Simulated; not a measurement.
# Collinear magnetic orders of CaMn2As2, part 2 of 2

Aim: find out whether CaMn2As2 carries moments, and which collinear order costs least.

Plane-wave spin-polarised DFT; first run at PBEsol; each input names its own settings.

So far, largest site moment (μB): step 2 (run 1 (ferro ++)) 2.49; step 3 (order 2, typed as antiferro +−) 3.11; step 4 (start 3: antiferro q=(0,1/2,0) +−−+) 3.10.

**5. Order 4, typed as antiferro q=(0,1/2,1/2) +−+−**

Level of this step: PBEsol; plane-wave spin-polarised DFT, collinear, PAW, self-consistent single point; PAW set soft_1.

The density is converged from the given moments; the state reached depends on that start.

The cell is doubled to 10 atoms to hold this order.

This run holds the same structure in another cell (c 6.996 → 8.059 Å, α 90.0 → 60.2°, β 90.0 → 104.4°).

The input, input.yaml:

```yaml
crystal:
  lattice:
    - [4.0003377127, 0.0, 0.0]
    - [-4.0003377128, 6.9287881658, 0.0]
    - [-2.0001688564, 3.4643940829, 6.995535]
  atoms:
    - { symbol: Ca, position: [0.0, 0.0, 0.0] }
    - { symbol: Ca, position: [0.0, 0.5, 0.0] }
    - { symbol: Mn, position: [0.33333333, 0.025398835, 0.615869], spin: 3.5 }
    - { symbol: Mn, position: [0.33333333, 0.525398835, 0.615869], spin: -3.5 }
    - { symbol: Mn, position: [0.66666667, 0.974601165, 0.384131], spin: 3.5 }
    - { symbol: Mn, position: [0.66666667, 0.474601165, 0.384131], spin: -3.5 }
    - { symbol: As, position: [0.66666667, 0.802117165, 0.729099] }
    - { symbol: As, position: [0.66666667, 0.302117165, 0.729099] }
    - { symbol: As, position: [0.33333333, 0.197882835, 0.270901] }
    - { symbol: As, position: [0.33333333, 0.697882835, 0.270901] }
magnetization:
  spin_polarized: true
kpoints:
  mp_grid: { grid: [12, 6, 12] }
hamiltonian:
  xc: pbesol
  pseudopotentials: { kind: paw, paw: { folder: soft_1 }, xc_functional: pbe }
scf:
  occupations: { method: fermi_dirac, width: 0.1 }
  lower_state_search: "off"
checkpoint:
  write: ground.run
  compress: false
  write_wavefunctions: false
  write_every: 100000
```

Launch:

```console
$ dft run input.yaml --threads 4 --pin off --max-ram 8192MiB --backend cpu --events-out ev --progress --plain --runs-dir out
```

Numbers of over 12 decimals in the logs are rounded to 6 here.

The program printed:

```text
[...]
Crystal: 10 atoms, lattice volume = 193.899 Å³
Basis set: ecut = 420 eV, 3823 PW (Γ)
Bands: 93, of which v1, the nominal top of the filled ones, is band 70 counted from 1 (69 counted from 0)
Symmetry: 4 space group operations
[...]
k-points: 242 of 864
[...]
Starting moments: Σ|m| = 14 μB on 4 of 10 sites
[...]
Per-site moments (μB) at R_I (Å): [(-0.018057, 1.232376), (0.018057, 1.232376), (2.866572, 0.995460), (-2.866572, 0.995460), (2.866572, 0.995460), (-2.866572, 0.995460), (-0.034098, 0.995460), (0.034098, 0.995460), (-0.034098, 0.995460), (0.034098, 0.995460)]
Free energy (F): -38319.224348 eV
[...]
Internal energy: -38319.001782 eV  (E = F + TS)
E sigma→0 (E₀):  -38319.113065 eV
Entropy (-TS):   -0.222566 eV (-22.257 meV/atom)
Fermi energy:    10.834858 eV
[...]
[key lines of the parts left out:]
SCF converged after 14 iterations
Magnetization: 0.0000 μB (70.0000 up, 70.0000 down)
```

It took 84 s on 4 threads of Intel Xeon Platinum 8223CL at 3.00GHz (Skylake/Cascade Lake), shared host; peak memory 4.2 GiB.

The run ends antiferromagnetic, with moments up to 2.87 μB, 18.4 meV an atom below the first run in free energy.

**6. Start 5: antiferro q=(0,1/2,1/2) +−−+**

The density is converged from the given moments; the state reached depends on that start.

The cell is doubled to 10 atoms to hold this order.

Edit input.yaml of step 5 so:

```diff
@@ -10,4 +10,4 @@
     - { symbol: Mn, position: [0.33333333, 0.525398835, 0.615869], spin: -3.5 }
-    - { symbol: Mn, position: [0.66666667, 0.974601165, 0.384131], spin: 3.5 }
-    - { symbol: Mn, position: [0.66666667, 0.474601165, 0.384131], spin: -3.5 }
+    - { symbol: Mn, position: [0.66666667, 0.974601165, 0.384131], spin: -3.5 }
+    - { symbol: Mn, position: [0.66666667, 0.474601165, 0.384131], spin: 3.5 }
     - { symbol: As, position: [0.66666667, 0.802117165, 0.729099] }
```

The program printed:

```text
[...]
Crystal: 10 atoms, lattice volume = 193.899 Å³
Basis set: ecut = 420 eV, 3823 PW (Γ)
Bands: 93, of which v1, the nominal top of the filled ones, is band 70 counted from 1 (69 counted from 0)
Symmetry: 4 space group operations
[...]
k-points: 242 of 864
[...]
Starting moments: Σ|m| = 14 μB on 4 of 10 sites
[...]
Free energy (F): -38319.488252 eV
[...]
Internal energy: -38319.308820 eV  (E = F + TS)
E sigma→0 (E₀):  -38319.398536 eV
Entropy (-TS):   -0.179432 eV (-17.943 meV/atom)
Fermi energy:    10.913662 eV
[...]
[key lines of the parts left out:]
SCF converged after 14 iterations
Magnetization: 0.0000 μB (70.0000 up, 70.0000 down)
```

The job ended after 79 s (4 threads; peak memory 4.2 GiB; 5.2 min of CPU time).

The run ends antiferromagnetic, with moments up to 3.12 μB, 44.8 meV an atom below the first run in free energy.

**7. Energies of the orders**

Lowest of the starts tried; no proof of the ground state. Ranking, by row:

```
                 typed order        final state  order kept  energy over the lowest (meV an atom)  energy (meV a magnetic atom)  largest moment (μB)  net moment (μB a cell)  atoms
                antiferro +-  antiferromagnetic         yes                                     0                             0                 3.11                       0      5
antiferro q=(0,1/2,1/2) +--+  antiferromagnetic         yes                                 28.76                         71.89                3.115                       0     10
  antiferro q=(0,1/2,0) +--+  antiferromagnetic         yes                                 32.15                         80.37                3.101                       0     10
antiferro q=(0,1/2,1/2) +-+-  antiferromagnetic         yes                                 55.15                         137.9                2.867                       0     10
                    ferro ++      ferromagnetic         yes                                 73.58                           184                2.486                   5.178      5
```

**8. Against a Heisenberg model**

Couplings from a run on the lowest state (constrained moments), the nearest shells, then any above a tenth of the largest J:

```csv
pair,distance (Å),mean J (meV),range within the shell (meV)
Mn–Mn,2.82,-35.7,0
Mn–Mn,4.00,-10.2,0
Mn–Mn,4.90,-1.85,0
Mn–Mn,5.85,-0.846,0
Mn–Mn,6.32,-0.693,0
Mn–Mn,6.93,-0.194,0
Mn–Mn,7.00,-0.0471,0
Mn–Mn,7.09,-1.96,0
```

With E = −Σ J e·e over ordered pairs, summed pair by pair out to 11.66 Å, the orders cost (meV a magnetic atom):

```
                 typed order  self-consistent  from the couplings
                antiferro +-              0.0                 0.0
antiferro q=(0,1/2,1/2) +--+             71.9                 5.5
  antiferro q=(0,1/2,0) +--+             80.4                 9.4
antiferro q=(0,1/2,1/2) +-+-            137.9                72.0
                    ferro ++            184.0               248.3
```

**9. What came out**

| Property | Result |
| --- | --- |
| lowest state found | antiferromagnetic (typed antiferro +−) |
| largest site moment in that state | 3.11 μB |
| net moment a cell in that state | 0 μB |
| next state | antiferromagnetic, 71.9 meV a magnetic atom higher |

Of the runs that finished, the antiferromagnetic state from the start «antiferro +−» lies lowest, with moments up to 3.11 μB, 72 meV a magnetic atom below the next, another antiferromagnetic state. A coupling run on the lowest state with moments reads a negative rotation (-4.0 meV a cell at q = (0.08, 0.17, 0.00) of its cell, a point of a coarse mesh), so another order, collinear or not, may lie lower; for orders in the ranking the self-consistent energies outweigh this reading. The couplings rank the orders as the self-consistent runs do; the largest miss is 70.9 meV, on an order at 80.4 meV.

To bear in mind: The k meshes of the cells are not all equivalent, which blurs small differences. Only free energies at a smearing of 0.1 eV are compared; with states at the Fermi level the differences shift at zero width. Only 5 distinct end states were reached, which is no proof of the ground state: further patterns and wavevectors are not in the ranking. The cell is a computed entry of a database, at its computed volume; whether it is the phase that this substance takes at low temperature was not checked, so the results belong to this structure alone. The program's own search for lower states was off in the run that this rests on.

[Logs and program files are shortened in this print: banners, set-up blocks, solver, clock and traceback lines can be left out without a mark of their own.]

[Logs are printed without paths, hosts, clocks, repeated set-up lines and the standing remarks that a program may print on its own settings, such as how far it seeks lower states.]

[Hosts, paths, dates, database ids (printed as entryN), source tags and the programs' standing remarks are cut or masked in the printed files.]

[Where a cell is said to come from a database of computed structures, the database is the Materials Project.]
